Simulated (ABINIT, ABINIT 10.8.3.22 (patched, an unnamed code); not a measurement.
# CsH (Pm-3m): G0W0 on several meshes in ABINIT

Wanted: mesh dependence and cost of G0W0 for CsH (Pm-3m).

Method: LDA and many-body steps on it, plane waves, in ABINIT 10.8.3.22 (patched build).

This is a report of a sequence of runs, with most program output left out.

### 1. The starting structure

It takes space group Pm-3m (No. 221, cubic). Conventional cell: a = 3.818 Å, b = 3.818 Å, c = 3.818 Å, α = 90.00°, β = 90.00°, γ = 90.00°. Nearest to Cs lie 8 H at 3.31 Å. H has 8 Cs at 3.31 Å nearest. Farther neighbours are not listed.

The cell and positions are those that the Materials Project relaxed with its own functionals (PBE, PBE+U or r2SCAN), kept fixed. Spin-orbit coupling is left out unless a step names it.

### 2. Empty states on the mesh, 4×4×4 mesh, 103 bands

This step: ABINIT 10.8.3.22 (patched build); DFT, LDA, plane waves, norm-conserving pseudopotentials.

The sums over transitions need many empty states on a uniform mesh; this step solves for them.

run.abi reads:

```
acell 3*1.0 Angstrom
rprim 
  3.818408540000 0.000000000000 0.000000000000
  0.000000000000 3.818408540000 0.000000000000
  0.000000000000 0.000000000000 3.818408540000
ntypat 2
znucl 55 1
natom 2
typat 1 2
xred 
  0.000000000000 0.000000000000 0.000000000000
  0.500000000000 0.500000000000 0.500000000000
pp_dirpath "pseudos"
pseudos "Cs.upf, H.upf"
ecut 31
ngkpt 4 4 4
nshiftk 1
shiftk 0 0 0
kptopt 1
chksymbreak 0
iscf -2
irdden 1
istwfk *1
nband 103
nbdbuf 8
tolwfr 1e-09
nstep 60
prtvol 0
indata_prefix "in"
outdata_prefix "out"
tmpdata_prefix "tmp"
```

Started as:

```bash
> abinit run.abi > log
```

Run time: 72 s. Hardware: 1 MPI rank of Arm Neoverse V1, shared host; peak memory 0.11 GiB.

This step gave:

```
gap                                                           : 2.297 eV
k of the valence top                                          : 0.5, 0.5, 0.5
k of the conduction bottom                                    : 0.5, 0, 0
least direct gap                                              : 2.488 eV
k points computed                                             : 10
lowest point of the top converged band, above the valence top : 66.6088 eV
```

On this mesh the gap is 2.297 eV.

The density comes from a self-consistent run that is not shown.

### 3. Screening, 4×4×4 mesh, 41 bands, screening to 114.3 eV

The RPA dielectric matrix is built and inverted for each q.

This step: RPA screening on LDA, plane waves, norm-conserving pseudopotentials.

Changes to run.abi since step 2:

```diff
@@ -20,10 +20,11 @@
 chksymbreak 0
-iscf -2
-irdden 1
 istwfk *1
-nband 103
-nbdbuf 8
-tolwfr 1e-09
-nstep 60
-prtvol 0
+occopt 1
+irdwfk 1
+optdriver 3
+nband 41
+ecuteps 4.2
+inclvkb 2
+awtr 1
+symchi 1
 indata_prefix "in"
```

Started as:

```bash
> abinit run.abi > log
```

The job ended after 15 s (1 MPI rank; peak memory 0.19 GiB).

This step gave:

| Property | Result |
| --- | --- |
| ε∞ with local fields, on this mesh, along the program's q direction | 3.833 |
| the same without local fields | 4.357 |
| plasma frequency | 15.74 eV |
| plane waves in the screening matrix | 171 |

Local fields lower ε∞ by 12 %. On a Γ-centred mesh this coarse the value itself is usually too large, while a short band sum pulls it down.

### 4. 4×4×4

The self-energy is evaluated for the states that the input lists, and the levels follow from it, in one-shot runs by the linearised quasiparticle equation.

This step: G0W0 on LDA, plane waves, norm-conserving pseudopotentials.

Changes to run.abi since step 3:

```diff
@@ -23,8 +23,19 @@
 irdwfk 1
-optdriver 3
+optdriver 4
 nband 41
+gwcalctyp 0
+ecutsigx 31
+symsigma 1
+nkptgw 3
+kptgw 
+  0.5000000000 0.5000000000 0.5000000000
+  0.5000000000 0.0000000000 0.0000000000
+  0.0000000000 0.0000000000 0.0000000000
+bdgw 
+  2 8
+  3 7
+  2 7
 ecuteps 4.2
-inclvkb 2
-awtr 1
-symchi 1
+irdscr 1
+ppmodel 1
 indata_prefix "in"
```

Started as:

```bash
> abinit run.abi > log
```

The job ended after 16 s (1 MPI rank; peak memory 0.21 GiB).

Numbers from this step:

```yaml
g0w0_gap_on_the_points_computed: 4.261 eV
starting_gap_on_the_mesh: 2.297 eV
k_of_the_valence_top: 0.5, 0.5, 0.5
k_of_the_conduction_bottom: 0.5, 0, 0
z_at_the_valence_top: 0.772
z_at_the_conduction_bottom: 0.827
least_direct_g0w0_gap_on_the_computed_points: 4.402 eV
```

The gap on the mesh goes from 2.30 eV to 4.26 eV, a correction of +1.96 eV.

### 5. Empty states on the mesh, 2×2×2 mesh, 45 bands

This step: DFT, LDA, plane waves, norm-conserving pseudopotentials.

run.abi reads:

```
acell 3*1.0 Angstrom
rprim 
  3.818408540000 0.000000000000 0.000000000000
  0.000000000000 3.818408540000 0.000000000000
  0.000000000000 0.000000000000 3.818408540000
ntypat 2
znucl 55 1
natom 2
typat 1 2
xred 
  0.000000000000 0.000000000000 0.000000000000
  0.500000000000 0.500000000000 0.500000000000
pp_dirpath "pseudos"
pseudos "Cs.upf, H.upf"
ecut 31
ngkpt 2 2 2
nshiftk 1
shiftk 0 0 0
kptopt 1
chksymbreak 0
iscf -2
irdden 1
istwfk *1
nband 45
nbdbuf 4
tolwfr 1e-09
nstep 60
prtvol 0
indata_prefix "in"
outdata_prefix "out"
tmpdata_prefix "tmp"
```

Started as:

```bash
> abinit run.abi > log
```

It took 11 s on 1 MPI rank; peak memory 0.06 GiB.

This step gave:

```yaml
gap: 2.297 eV
k_of_the_valence_top: 0.5, 0.5, 0.5
k_of_the_conduction_bottom: 0.5, 0, 0
least_direct_gap: 2.488 eV
k_points_computed: 4
lowest_point_of_the_top_converged_band_above_the_valence_top: 32.30 eV
```

On this mesh the gap is 2.297 eV.

### 6. Screening, 2×2×2 mesh, 41 bands, screening to 114.3 eV

This step: RPA screening on LDA, plane waves, norm-conserving pseudopotentials.

Changes to run.abi since step 5:

```diff
@@ -20,10 +20,11 @@
 chksymbreak 0
-iscf -2
-irdden 1
 istwfk *1
-nband 45
-nbdbuf 4
-tolwfr 1e-09
-nstep 60
-prtvol 0
+occopt 1
+irdwfk 1
+optdriver 3
+nband 41
+ecuteps 4.2
+inclvkb 2
+awtr 1
+symchi 1
 indata_prefix "in"
```

Started as:

```bash
> abinit run.abi > log
```

Elapsed: 3.4 s, on 1 MPI rank; peak memory 0.12 GiB.

This step gave:

* ε∞ with local fields, on this mesh, along the program's q direction: 7.570
* the same without local fields: 8.636
* plasma frequency: 15.74 eV
* plane waves in the screening matrix: 171

### 7. 2×2×2

This step: G0W0 on LDA, plane waves, norm-conserving pseudopotentials.

Changes to run.abi since step 6:

```diff
@@ -23,8 +23,19 @@
 irdwfk 1
-optdriver 3
+optdriver 4
 nband 41
+gwcalctyp 0
+ecutsigx 31
+symsigma 1
+nkptgw 3
+kptgw 
+  0.5000000000 0.5000000000 0.5000000000
+  0.5000000000 0.0000000000 0.0000000000
+  0.0000000000 0.0000000000 0.0000000000
+bdgw 
+  2 8
+  3 7
+  2 7
 ecuteps 4.2
-inclvkb 2
-awtr 1
-symchi 1
+irdscr 1
+ppmodel 1
 indata_prefix "in"
```

Started as:

```bash
> abinit run.abi > log
```

Elapsed: 7.5 s, on 1 MPI rank; peak memory 0.13 GiB.

This step gave:

- G0W0 gap on the points computed: 3.787 eV
- starting gap on the mesh: 2.297 eV
- k of the valence top: 0.5, 0.5, 0.5
- k of the conduction bottom: 0.5, 0, 0
- Z at the valence top: 0.757
- Z at the conduction bottom: 0.803
- least direct G0W0 gap on the computed points: 3.915 eV

Against G0W0 in ABINIT (4×4×4 mesh, 41 bands, screening to 114.3 eV, Godby-Needs plasmon pole), the gap moves by −0.474 eV.

### 8. Side by side

Times are wall times on 1 MPI rank of Arm Neoverse V1, shared host, good to a factor of about two. A run's time includes the screening step that it read.

| run | mesh | bands | screening cutoff (eV) | DFT gap (eV) | gap on the mesh (eV) | direct (eV) | ε∞ used | time |
| --- | --- | --- | --- | --- | --- | --- | --- | --- |
| 4×4×4 | 4×4×4 | 41 | 114.3 | 2.297 | 4.261 | 4.402 | 3.83 | 32 s |
| 2×2×2 | 2×2×2 | 41 | 114.3 | 2.297 | 3.787 | 3.915 | 7.57 | 11 s |

### 9. Outcome

| Item | Value |
| --- | --- |
| 4×4×4 | 4.261 eV |
| 2×2×2 | 3.787 eV |
| known limits | not at the basis limit; no spin-orbit coupling; coarse k mesh |

2×2×2: −0.474 eV against 4×4×4. Bands and cutoff are finite, so the gap is not at the basis limit. The miss can reach some tenths of an eV and take either sign; the mesh is an error of its own. In the G0W0 runs levels were corrected at 3 k points alone, so a gap called «on the mesh» is the least over those, and an edge elsewhere would be missed. The 4×4×4 mesh is coarse for this cell, which bears on the long-range parts of exchange and screening. The many-body steps are scalar-relativistic: spin-orbit coupling is not in them.

[Paths, hosts, dates, memory and timing lines, banners, echoed tables and standing remarks are left out of the program output.]

[Logs are printed without paths, hosts, clocks, repeated set-up lines and the standing remarks that a program may print on its own settings, such as how far it seeks lower states.]

[Runs of the session that timed out or met a known fault of the program may be left out.]

[Hosts, paths, dates, database ids (printed as entryN), source tags and the programs' standing remarks are cut or masked in the printed files.]

[G0W0 gaps are taken among the corrected bands and points alone; a level outside them can change the order at an edge.]

[Where the unnamed code stands beside ABINIT at settings called matched, ABINIT's density can come from a denser mesh and the files from another edition; pairs whose starting gaps differed by over 0.03 eV were left out, so agreement reads better than it is.]
